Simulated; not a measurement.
Entries from a set of simulations; values are calculated unless marked as measured.

```json
{"subject": "Lattice dynamics of LiCl (Fm-3m)", "lattice_ang": [[0.0, 2.5751, 2.5751], [2.5751, 0.0, 2.5751], [2.5751, 2.5751, 0.0]], "atoms": [["Li", 0.0, 0.0, 0.0], ["Cl", 0.5, 0.5, 0.5]], "method": "DFT PBE, scalar-relativistic, plane waves, PAW", "program": "unnamed code", "settings_of_one_run": "cutoff 420 eV, 8×8×8 k-mesh, fixed occupations", "cost": "3 runs, 4.1 s in all on 4 threads of Arm Neoverse V1, shared host (the runs of this entry)", "notes": "The database entry behind the starting cell differs from later determinations by our own check (0.1 to 0.3 % short, probably kX units). With the macroscopic field of the longitudinal modes the top of the zone-centre spectrum lies at 383 cm⁻¹, against 167 cm⁻¹ without it. These are harmonic frequencies at zero temperature: anharmonic shifts, linewidths and thermal expansion are left out.", "results": {"space_group_after_relaxation_within_0p01_a": "Fm-3m", "volume_per_atom": "17.1 Å³", "gap_on_the_k_mesh": "6.26 eV", "highest_optical_mode_at_the_zone_centre_no_lo_to_term": "167 cm⁻¹", "top_of_the_zone_centre_spectrum_with_the_field": "383 cm⁻¹", "lowest_optical_zone_centre_mode": "167 cm⁻¹", "mean_high_frequency_dielectric_constant": "2.94", "mean_static_dielectric_constant": "15.5", "largest_born_charge_third_of_the_trace": "1.19 e", "imaginary_modes_at_gamma_the_only_wavevector_solved": "none"}}
```

[Logs are printed without paths, hosts, clocks, repeated set-up lines and the standing remarks that a program may print on its own settings, such as how far it seeks lower states.]

[Hosts, paths, dates, database ids (printed as entryN), source tags and the programs' standing remarks are cut or masked in the printed files.]
